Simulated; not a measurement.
**As_Cs (0) in a 24-atom cell of CsLuS2 (R-3m)**

Wanted: the geometry of As_Cs at charge 0 in CsLuS2 (R-3m), and the states that it brings. We take a cell of 24 host atoms with 1 Cs taken out and 1 As put in.

Main program and level: unnamed code; plane-wave PAW DFT, PBEsol; relaxation and single points of a defect supercell.

**1. The structure**

The cell holds 24 atoms: 5 Cs, 6 Lu, 12 S and 1 As. Its edges and angles: a = 7.902 Å, b = 11.854 Å, c = 8.230 Å, α = 76.1°, β = 76.1°, γ = 60.0°. It derives from CsLuS2 (space group R-3m). Nearest the centre at fractional (0.500, 0.667, 0.000): As21 at 0.00 Å, S8 at 3.40 Å, S23 at 3.40 Å, S20 at 3.40 Å, S11 at 3.40 Å, S19 at 3.40 Å, S12 at 3.40 Å, Cs1 at 3.95 Å.

Coordinates:

```xyz
24
Lattice="-3.9512 6.8437 0.0000 -11.8537 0.0000 0.0000 -1.9756 1.1406 7.9073" Properties=species:S:1:pos:R:3 pbc="T T T"
Cs    0.0000    0.0000    0.0000
Lu   -3.9512    2.2812    3.9537
S    -1.9756    1.1406    2.5226
S    -5.9268    3.4219    5.3847
Cs   -3.9512    0.0000    0.0000
Lu   -7.9024    2.2812    3.9537
S    -5.9268    1.1406    2.5226
S    -9.8780    3.4219    5.3847
Cs   -7.9024    0.0000    0.0000
Lu  -11.8537    2.2812    3.9537
S    -9.8780    1.1406    2.5226
S   -13.8293    3.4219    5.3847
Cs   -1.9756    3.4219    0.0000
Lu   -5.9268    5.7031    3.9537
S    -3.9512    4.5625    2.5226
S    -7.9024    6.8437    5.3847
Cs   -5.9268    3.4219    0.0000
Lu   -9.8780    5.7031    3.9537
S    -7.9024    4.5625    2.5226
S   -11.8537    6.8437    5.3847
As   -9.8780    3.4219    0.0000
Lu  -13.8293    5.7031    3.9537
S   -11.8537    4.5625    2.5226
S   -15.8049    6.8437    5.3847
```

Known beforehand: the electronic dielectric constant, (5.65, 5.65, 4.94), and the static one, (14.45, 14.45, 10.27), computed on the host (DFPT, PBEsol).

The cell's shortest repeat is 7.9 Å.

**2. Relaxation, PBEsol**

Random displacements of about 0.05 Å break the site symmetry at the start, so that the relaxation can reach a distorted minimum if there is one. Forces are taken at the zone centre alone.

A first try with fixed occupations did not converge (100 cycles in all, 23 s). This run has a Fermi–Dirac width of 0.01 eV.

The input, q0.relax_smeared/input.yaml:

```yaml
crystal:
  lattice:
    - [-1.97560958, 3.42185617, 0.0]
    - [-3.95121916, 0.0, 0.0]
    - [-1.97560958, 1.14061872, 7.90731283]
  atoms:
    - { symbol: Cs, position: [0.0, 0.0, 0.0] }
    - { symbol: Lu, position: [0.5, 0.5, 0.5] }
    - { symbol: S, position: [0.22699296, 0.22699296, 0.31902112] }
    - { symbol: S, position: [0.77300704, 0.77300704, 0.68097888] }
  supercell: [2, 3, 1]
  defects: [{ substitution: { at: 20, symbol: As } }]
basis:
  ecutwfc: 420
  xc_grid: 2
hamiltonian:
  xc: pbesol
kpoints:
  mp_grid: { grid: [1, 1, 1] }
scf:
  occupations: { method: fermi_dirac, width: 0.01 }
  max_iter: 100
output:
  forces: true
  charged_corrections:
    epsilon: [5.65, 5.65, 4.94]
    static_epsilon: [14.45, 14.45, 10.27]
relax:
  f_tol: 0.03
  max_steps: 80
  random_displacement: { amplitude: 0.05, seed: 9451 }
checkpoint:
  write: "../q0.relax_smeared.run"
  compress: false
  write_wavefunctions: true
  write_every: 100000
```

Started as:

```bash
> dft run input.yaml --threads 2 --pin off --max-ram 3768MiB --backend cpu --events-out ev --progress --plain --runs-dir out
```

Numbers of over 12 decimals in the logs are rounded to 6 here.

The log of the run:

```text
[... repeated set-up lines and file paths are left out, and long positions are rounded to six places ...]
Engine: dft, aarch64-unknown-linux-gnu
Pseudopotentials: kind: paw
Pseudopotential: Cs, paw, valence charge 9, recommended cutoff 420 eV (normal), Cs.paw
Pseudopotential: Lu, paw, valence charge 25, recommended cutoff 420 eV (normal), Lu.paw
Pseudopotential: S, paw, valence charge 6, recommended cutoff 420 eV (normal), S.paw
Pseudopotential: As, paw, valence charge 15, recommended cutoff 420 eV (normal), As.paw
Functional definition: PBEsol
  exchange = pbesol_x
  correlation = pbesol_c
Crystal: 24 atoms, lattice volume = 641.465 Å³
Basis set: ecut = 420 eV, 12569 PW (Γ), exchange–correlation on 108×160×120 points (8 copies of the dense FFT grid, shifted against one another)
Bands: 170, of which v1, the nominal top of the filled ones, is band 141 counted from 1 (140 counted from 0)
Symmetry: 1 space group operations
k-points: 1
Non-local potential: Cs, projectors of the file, l = 0: 3, l = 1: 2, l = 2: 2, l = 3: 2
Non-local potential: Lu, projectors of the file, l = 0: 3, l = 1: 2, l = 2: 2, l = 3: 3
Non-local potential: S, projectors of the file, l = 0: 2, l = 1: 2, l = 2: 2
Non-local potential: As, projectors of the file, l = 0: 2, l = 1: 2, l = 2: 3, l = 3: 1
PAW form: soft (Blöchl's): semilocal exchange-correlation on the pseudo side does not see the compensation charge
PAW frozen core: Cs, regenerated for the run's functional, and the local potential with it (the file was generated under x = pbe(κ = 0.804, μ = 0.219515), c = pbe(β = 0.066725))
PAW frozen core: Lu, regenerated for the run's functional, and the local potential with it (the file was generated under x = pbe(κ = 0.804, μ = 0.219515), c = pbe(β = 0.066725))
PAW frozen core: S, regenerated for the run's functional, and the local potential with it (the file was generated under x = pbe(κ = 0.804, μ = 0.219515), c = pbe(β = 0.066725))
PAW frozen core: As, regenerated for the run's functional, and the local potential with it (the file was generated under x = pbe(κ = 0.804, μ = 0.219515), c = pbe(β = 0.066725))
PAW one-centre angular grid: Cs, 194 points (default); XC on 64 Gauss nodes
PAW one-centre angular grid: Lu, 590 points (default); XC on 64 Gauss nodes
PAW one-centre angular grid: S, 110 points (default); XC on 64 Gauss nodes
PAW one-centre angular grid: As, 590 points (default); XC on 64 Gauss nodes
Initial density: superposition of atomic densities (neutral atoms: chi_scale 0, normalization atom), corrected by the library's trained network
Initial wavefunctions: pseudopotential atomic-orbital guess
Functional: x = pbesol(κ = 0.804, μ = 0.123457), c = pbesol(β = 0.046)
SCF iter   1: F=—  HF=-131067.002082 eV  |F-HF|=—  |Δ(HF+E_count)|=         —  Δρ=9.38e-3  dr2=8.98e-1  ethr=1.77e-3  ⟨swp⟩=9.0  Hψ=851  notcnv=0  defer=5
preconditioner: auto → LDOS  [insulator: Δε(μ)=0.086 eV  Ē_g=9.252 eV  σ=0.010 eV  W_gap=0.97  n_scr=136 (ndim 8)  ℏωp=21.9 eV  f_vac=0.020  D(μ)=5.21/eV (n_scr^D=20)  ε∞_Penn≈6.6  β→1.0]
SCF iter   2: F=—  HF=-131067.659466 eV  |F-HF|=—  |Δ(HF+E_count)|=   6.57e-1  Δρ=1.97e-2  dr2=3.26e0  ethr=3.18e-4  ⟨swp⟩=4.0  Hψ=359  notcnv=0  defer=21  recentre
SCF iter   3: F=—  HF=-131066.971144 eV  |F-HF|=—  |Δ(HF+E_count)|=   6.88e-1  Δρ=1.23e-2  dr2=1.24e0  ethr=3.18e-4  ⟨swp⟩=4.0  Hψ=268  notcnv=0  defer=21
SCF iter   4: F=—  HF=-131066.891624 eV  |F-HF|=—  |Δ(HF+E_count)|=   7.95e-2  Δρ=2.73e-3  dr2=7.31e-2  ethr=3.18e-4  ⟨swp⟩=1.0  Hψ=196  notcnv=0  defer=21
SCF iter   5: F=—  HF=-131066.900604 eV  |F-HF|=—  |Δ(HF+E_count)|=   8.98e-3  Δρ=6.39e-3  dr2=3.44e-1  ethr=2.59e-5  ⟨swp⟩=3.0  Hψ=293  notcnv=0  defer=21
SCF iter   6: F=—  HF=-131066.889005 eV  |F-HF|=—  |Δ(HF+E_count)|=   1.16e-2  Δρ=9.24e-4  dr2=8.11e-3  ethr=2.59e-5  ⟨swp⟩=2.0  Hψ=150  notcnv=0  defer=21
SCF iter   7: F=—  HF=-131066.889325 eV  |F-HF|=—  |Δ(HF+E_count)|=   3.20e-4  Δρ=9.64e-4  dr2=8.15e-3  ethr=2.88e-6  ⟨swp⟩=3.0  Hψ=299  notcnv=0  defer=21
SCF iter   8: F=—  HF=-131066.889120 eV  |F-HF|=—  |Δ(HF+E_count)|=   2.04e-4  Δρ=1.12e-3  dr2=1.09e-2  ethr=2.88e-6  ⟨swp⟩=2.0  Hψ=191  notcnv=0  defer=21
SCF iter   9: F=—  HF=-131066.889056 eV  |F-HF|=—  |Δ(HF+E_count)|=   6.40e-5  Δρ=9.79e-4  dr2=8.28e-3  ethr=2.88e-6  ⟨swp⟩=1.0  Hψ=149  notcnv=0  defer=21
SCF iter  10: F=—  HF=-131066.888851 eV  |F-HF|=—  |Δ(HF+E_count)|=   2.05e-4  Δρ=8.60e-5  dr2=1.06e-4  ethr=2.88e-6  ⟨swp⟩=2.0  Hψ=150  notcnv=0  defer=21
SCF iter  11: F=-131066.888824 eV  HF=-131066.888835 eV  |F-HF|=1.10e-5  |Δ(HF+E_count)|=   1.58e-5  Δρ=3.50e-5  dr2=1.59e-5  ethr=7.98e-9  ⟨swp⟩=4.0  Hψ=890  notcnv=0
SCF 1 converged in 11 iterations: F = -131066.888824 eV  dr2 = 1.59e-5
  greatest PAW one-centre occupation: 0.999 electrons in one spin orbital (limit 2), on the As atom at site 20 (counted from 0), in its partial waves of l = 2
relax step   1: F+E_penalty+E_count = -131066.88882426 eV  Δ(F+E_penalty+E_count) = +0.000e0 eV  max|allowed force component| = 5.348e-1 eV/Å  Δτ_max = 0.0000 Å  (11 SCF iters, dr2 threshold 2.25e-5 eV, accepted)
[... the SCF cycles and remarks between the steps are left out from here to the last step ...]
relax step   2: F+E_penalty+E_count = -131067.16458052 eV  Δ(F+E_penalty+E_count) = -2.758e-1 eV  max|allowed force component| = 5.083e-1 eV/Å  Δτ_max = 0.1983 Å  (31 SCF iters, dr2 threshold 1.79e-5 eV, accepted)
relax step   3: F+E_penalty+E_count = -131067.33112709 eV  Δ(F+E_penalty+E_count) = -1.665e-1 eV  max|allowed force component| = 3.299e-1 eV/Å  Δτ_max = 0.0801 Å  (23 SCF iters, dr2 threshold 1.61e-5 eV, accepted)
relax step   4: F+E_penalty+E_count = -131067.60085814 eV  Δ(F+E_penalty+E_count) = -2.697e-1 eV  max|allowed force component| = 7.056e-1 eV/Å  Δτ_max = 0.1952 Å  (7 SCF iters, dr2 threshold 4.58e-5 eV, accepted)
relax step   5: F+E_penalty+E_count = -131067.99925237 eV  Δ(F+E_penalty+E_count) = -3.984e-1 eV  max|allowed force component| = 1.120e0 eV/Å  Δτ_max = 0.1969 Å  (7 SCF iters, dr2 threshold 1.00e-4 eV, accepted)
relax step   6: F+E_penalty+E_count = -131068.38494805 eV  Δ(F+E_penalty+E_count) = -3.857e-1 eV  max|allowed force component| = 7.971e-1 eV/Å  Δτ_max = 0.1950 Å  (7 SCF iters, dr2 threshold 1.00e-4 eV, accepted)
relax step   7: F+E_penalty+E_count = -131068.70805732 eV  Δ(F+E_penalty+E_count) = -3.231e-1 eV  max|allowed force component| = 6.601e-1 eV/Å  Δτ_max = 0.1951 Å  (6 SCF iters, dr2 threshold 1.00e-4 eV, accepted)
relax step   8: F+E_penalty+E_count = -131068.87994299 eV  Δ(F+E_penalty+E_count) = -1.719e-1 eV  max|allowed force component| = 3.914e-1 eV/Å  Δτ_max = 0.1978 Å  (6 SCF iters, dr2 threshold 1.00e-4 eV, accepted)
relax step   9: F+E_penalty+E_count = -131068.96906538 eV  Δ(F+E_penalty+E_count) = -8.912e-2 eV  max|allowed force component| = 2.069e-1 eV/Å  Δτ_max = 0.2000 Å  (6 SCF iters, dr2 threshold 5.38e-5 eV, accepted)
relax step  10: F+E_penalty+E_count = -131068.99159461 eV  Δ(F+E_penalty+E_count) = -2.253e-2 eV  max|allowed force component| = 2.747e-1 eV/Å  Δτ_max = 0.1735 Å  (7 SCF iters, dr2 threshold 1.20e-5 eV, accepted)
relax step  11: F+E_penalty+E_count = -131069.01336842 eV  Δ(F+E_penalty+E_count) = -2.177e-2 eV  max|allowed force component| = 9.155e-2 eV/Å  Δτ_max = 0.0855 Å  (6 SCF iters, dr2 threshold 2.11e-5 eV, accepted)
relax step  12: F+E_penalty+E_count = -131069.00304117 eV  Δ(F+E_penalty+E_count) = +1.033e-2 eV  max|allowed force component| = 1.652e-1 eV/Å  Δτ_max = 0.0394 Å  (8 SCF iters, dr2 threshold 9.31e-7 eV, rejected (line search))
SCF iter   1: F=—  HF=-131069.021964 eV  |F-HF|=—  |Δ(HF+E_count)|=         —  Δρ=1.96e-3  dr2=2.24e-2  ethr=7.87e-5  ⟨swp⟩=8.0  Hψ=565  notcnv=0  defer=22
SCF iter   2: F=—  HF=-131069.015901 eV  |F-HF|=—  |Δ(HF+E_count)|=   6.06e-3  Δρ=9.25e-4  dr2=4.79e-3  ethr=7.93e-6  ⟨swp⟩=4.0  Hψ=352  notcnv=0  defer=22
SCF iter   3: F=—  HF=-131069.014944 eV  |F-HF|=—  |Δ(HF+E_count)|=   9.57e-4  Δρ=2.96e-4  dr2=3.48e-4  ethr=1.70e-6  ⟨swp⟩=3.0  Hψ=303  notcnv=0  defer=22
SCF iter   4: F=—  HF=-131069.015055 eV  |F-HF|=—  |Δ(HF+E_count)|=   1.11e-4  Δρ=1.62e-4  dr2=1.32e-4  ethr=1.23e-7  ⟨swp⟩=3.0  Hψ=388  notcnv=0  defer=22
SCF iter   5: F=—  HF=-131069.014945 eV  |F-HF|=—  |Δ(HF+E_count)|=   1.10e-4  Δρ=7.31e-5  dr2=2.66e-5  ethr=4.67e-8  ⟨swp⟩=4.0  Hψ=327  notcnv=0  defer=22
SCF iter   6: F=—  HF=-131069.015862 eV  |F-HF|=—  |Δ(HF+E_count)|=   9.17e-4  Δρ=2.66e-5  dr2=4.19e-6  ethr=9.45e-9  ⟨swp⟩=3.0  Hψ=366  notcnv=0  defer=22
SCF iter   7: F=—  HF=-131069.015863 eV  |F-HF|=—  |Δ(HF+E_count)|=   1.11e-6  Δρ=1.12e-5  dr2=7.32e-7  ethr=1.49e-9  ⟨swp⟩=2.0  Hψ=289  notcnv=0  defer=22
SCF iter   8: F=—  HF=-131069.015863 eV  |F-HF|=—  |Δ(HF+E_count)|=   1.78e-7  Δρ=5.92e-6  dr2=1.83e-7  ethr=2.60e-10  ⟨swp⟩=3.0  Hψ=357  notcnv=0  defer=22
SCF iter   9: F=—  HF=-131069.015863 eV  |F-HF|=—  |Δ(HF+E_count)|=   7.96e-8  Δρ=2.66e-6  dr2=4.79e-8  ethr=3.55e-11  ⟨swp⟩=7.0  Hψ=883  notcnv=0
SCF iter  10: F=-131069.015863 eV  HF=-131069.015863 eV  |F-HF|=1.28e-9  |Δ(HF+E_count)|=   3.68e-8  Δρ=1.17e-6  dr2=9.84e-9  ethr=1.70e-11  ⟨swp⟩=7.0  Hψ=780  notcnv=0
SCF 13 converged in 10 iterations: F = -131069.015863 eV  dr2 = 9.84e-9
relax step  13: F+E_penalty+E_count = -131069.01586326 eV  Δ(F+E_penalty+E_count) = -2.495e-3 eV  max|allowed force component| = 2.814e-2 eV/Å  Δτ_max = 0.0155 Å  (10 SCF iters, accepted)
NSCF: frozen V_eff on 1 k-points
the band table was solved once a step of the walk had ended and its energy, with any forces and stress, was formed, with the checks that follow a solve (798 applications of the Hamiltonian). They found nothing against the state; [...]
SCF converged after 10 iterations
Free energy (F): -131069.015863 eV
Harris-Foulkes:  -131069.015863 eV  (|F-HF|=1.28e-9)
Internal energy: -131069.015863 eV  (E = F + TS)
E sigma→0 (E₀):  -131069.015863 eV
Fermi energy:    9.063079 eV
--- Per-component energies (eV) ---
  E_band       = -957.174968
  E_kinetic    = 4635.465155
  E_local      = -61012.993184  (includes V_loc(G=0)·N_el)
  E_nonlocal   = 3319.709189
  E_hartree    = 26631.936223
  E_xc         = -3413.339607
  E_vxc        = -3328.201343  (∫ρ·V_xc dr)
  E_paw        = -77250.756179  (= ΣΔE_a)
  E_vpaw       = 2164.972917  (= ΣTr[D̂ρ^β])
  E_aug_tail   = 0.000211  (compensation charges beyond the density's cutoff)
  E_ewald      = -23988.621297
  E_core_change = 9.583626  (= ΣΔE_core)
  E_smearing   = -0.000000  (= −TS)
  E_closure    = -0.000000  (closes the sum)
  Σ components = -131069.015863   (vs F -131069.015863, Δ=0.00e0)
--- Forces (eV/Å), atoms counted from 1 ---
  atom   1  Cs    -0.00417757    -0.01093640    -0.00466274
  atom   2  Lu     0.00943948    -0.00993495    -0.00261231
  atom   3  S     -0.01025420    -0.00601650     0.00357584
  atom   4  S      0.01041633     0.00838073    -0.00469598
  atom   5  Cs     0.00261058     0.00338412    -0.01400775
  atom   6  Lu    -0.00820652    -0.01142809     0.00521187
  atom   7  S      0.00304950     0.00401485    -0.00043650
  atom   8  S     -0.00175454    -0.00066644    -0.01447044
  atom   9  Cs     0.00255071    -0.00153913    -0.00350852
  atom  10  Lu    -0.02396613    -0.02814109     0.02055948
  atom  11  S      0.01869355     0.00022466    -0.00100273
  atom  12  S     -0.00636085     0.00719957     0.01220469
  atom  13  Cs    -0.00423740     0.00066502    -0.00012354
  atom  14  Lu     0.01693066     0.02112076     0.01104772
  atom  15  S     -0.01956521    -0.00426875    -0.00559264
  atom  16  S      0.01134812     0.00863716    -0.00527588
  atom  17  Cs     0.00834065     0.00217275    -0.01046715
  atom  18  Lu    -0.00589305     0.01073064     0.01453056
  atom  19  S      0.00465777    -0.00654413    -0.00982492
  atom  20  S      0.00098307     0.00632820    -0.00533385
  atom  21  As     0.00875254     0.02304166    -0.00325298
  atom  22  Lu    -0.01346260    -0.01420131     0.02514282
  atom  23  S      0.00232036     0.00539049    -0.00493136
  atom  24  S     -0.00228701    -0.00755317    -0.00207086
  max |Σ_I F_I| component: 7.17e-5 eV/Å
--- Band table (eV) ---
  k-point 0: bands = ["-47.5852", "-47.4508", "-47.2976", "-47.2748", [... 162 left out ...] "12.9964", "13.1006", "13.1716", "13.2372"]
--- Relaxed structure (13 steps of the walk, 12 accepted, 0 SCFs on fresh bases) ---
  F+E_penalty+E_count = -131069.01586326 eV   max|allowed force component| = 2.814e-2 eV/Å
  atoms:
    - { symbol: Cs, position: [0.003948, 0.000850, -0.005820] }
    - { symbol: Lu, position: [0.250124, 0.166496, 0.493657] }
    - { symbol: S, position: [0.111053, 0.075780, 0.318461] }
    - { symbol: S, position: [0.389304, 0.250255, 0.683194] }
    - { symbol: Cs, position: [-0.038950, 0.362077, -0.003365] }
    - { symbol: Lu, position: [0.261780, 0.485374, 0.505644] }
    - { symbol: S, position: [0.110711, 0.407109, 0.318596] }
    - { symbol: S, position: [0.389845, 0.589109, 0.675187] }
    - { symbol: Cs, position: [0.008794, 0.663591, -0.013779] }
    - { symbol: Lu, position: [0.252506, 0.833496, 0.495874] }
    - { symbol: S, position: [0.152757, 0.721617, 0.303924] }
    - { symbol: S, position: [0.396282, 0.919594, 0.666454] }
    - { symbol: Cs, position: [0.496212, 0.000590, -0.005002] }
    - { symbol: Lu, position: [0.752825, 0.165440, 0.497685] }
    - { symbol: S, position: [0.613777, 0.077111, 0.311829] }
    - { symbol: S, position: [0.891561, 0.251272, 0.680916] }
    - { symbol: Cs, position: [0.495406, 0.347128, 0.002718] }
    - { symbol: Lu, position: [0.751507, 0.488137, 0.502484] }
    - { symbol: S, position: [0.612753, 0.401179, 0.326061] }
    - { symbol: S, position: [0.885770, 0.604007, 0.645661] }
    - { symbol: As, position: [0.416042, 0.736989, 0.119407] }
    - { symbol: Lu, position: [0.740106, 0.847401, 0.499892] }
    - { symbol: S, position: [0.606609, 0.728423, 0.300986] }
    - { symbol: S, position: [0.893330, 0.917811, 0.671764] }
```

Run time: 76 s. Hardware: 2 threads of Arm Neoverse V2, shared host; peak memory 0.78 GiB; 2.4 min of CPU time.

Relaxation path:

| step | energy less that of the first step (eV) | largest force component (eV/Å) |
| --- | --- | --- |
| 1 | 0.0000 | 0.5348 |
| 2 | -0.2758 | 0.5083 |
| 3 | -0.4423 | 0.3299 |
| 4 | -0.7120 | 0.7056 |
| 5 | -1.1104 | 1.1195 |
| 6 | -1.4961 | 0.7971 |
| 7 | -1.8192 | 0.6601 |
| 8 | -1.9911 | 0.3914 |
| 9 | -2.0802 | 0.2069 |
| 10 | -2.1028 | 0.2747 |
| 11 | -2.1245 | 0.0915 |
| 12 | -2.1142 | 0.1652 |
| 13 | -2.1270 | 0.0281 |

Relaxation step 12 was tried and not accepted.

The atoms that moved most (Å, from the sites as typed, ahead of the random displacement, the mean shift of all atoms taken out):

```
atom      dx      dy      dz  length
As21  -0.727  -0.422   0.947   1.266
 S11   0.131   0.268  -0.117   0.320
 Cs5  -0.170  -0.254  -0.024   0.307
 S20  -0.071  -0.029  -0.277   0.287
 S23   0.238  -0.051  -0.140   0.281
 Lu6   0.126   0.103   0.047   0.170
Lu18   0.140   0.029   0.022   0.145
Cs17  -0.140  -0.012   0.024   0.143
```

Final coordinates:

```xyz
24
Lattice="-3.9512 6.8437 0.0000 -11.8537 0.0000 0.0000 -1.9756 1.1406 7.9073" Properties=species:S:1:pos:R:3 pbc="T T T"
Cs   -0.0142    0.0204   -0.0460
Lu   -3.9372    2.2749    3.9035
S    -1.9662    1.1233    2.5182
S    -5.8544    3.4435    5.4022
Cs   -4.1314   -0.2704   -0.0266
Lu   -7.7868    2.3683    3.9983
S    -5.8926    1.1211    2.5192
S    -9.8574    3.4381    5.3389
Cs   -7.8735    0.0445   -0.1090
Lu  -11.8573    2.2937    3.9210
S    -9.7578    1.3921    2.4032
S   -13.7830    3.4722    5.2699
Cs   -1.9578    3.3902   -0.0396
Lu   -5.9189    5.7198    3.9354
S    -3.9553    4.5562    2.4657
S    -7.8465    6.8783    5.3842
Cs   -6.0776    3.3935    0.0215
Lu   -9.7483    5.7162    3.9733
S    -7.8207    4.5654    2.5783
S   -11.9351    6.7984    5.1054
As  -10.6158    2.9835    0.9442
Lu  -13.9567    5.6353    3.9528
S   -11.6260    4.4948    2.3800
S   -15.7363    6.8799    5.3118
```

The largest force component ends at 0.0281 eV/Å, within the tolerance of 0.03 eV/Å. The energy fell by 2.13 eV, counted from the randomly displaced start.

Neighbours of As21 at the end:

```
atom  distance (Å)
 S23         2.316
 S11         2.323
Lu10         3.298
 Cs1         3.366
Cs13         3.368
 S19         3.603
 S12         3.831
  S3         4.025
```

Among the atoms that came to bonding distance: S11–As21 2.32 Å (from 3.40); S23–As21 2.32 Å (from 3.40).

(Continued in part 2 of 3.)

[Logs are printed without paths, hosts, clocks, repeated set-up lines and the standing remarks that a program may print on its own settings, such as how far it seeks lower states.]

[Hosts, paths, dates, database ids (printed as entryN), source tags and the programs' standing remarks are cut or masked in the printed files.]

[A defect's name tells the site on which it was built; relaxed atoms can leave that site.]

[For some hosts the program warned that the k-mesh of the response run may be too coarse for force constants and the static dielectric constant; such warnings are not shown here.]
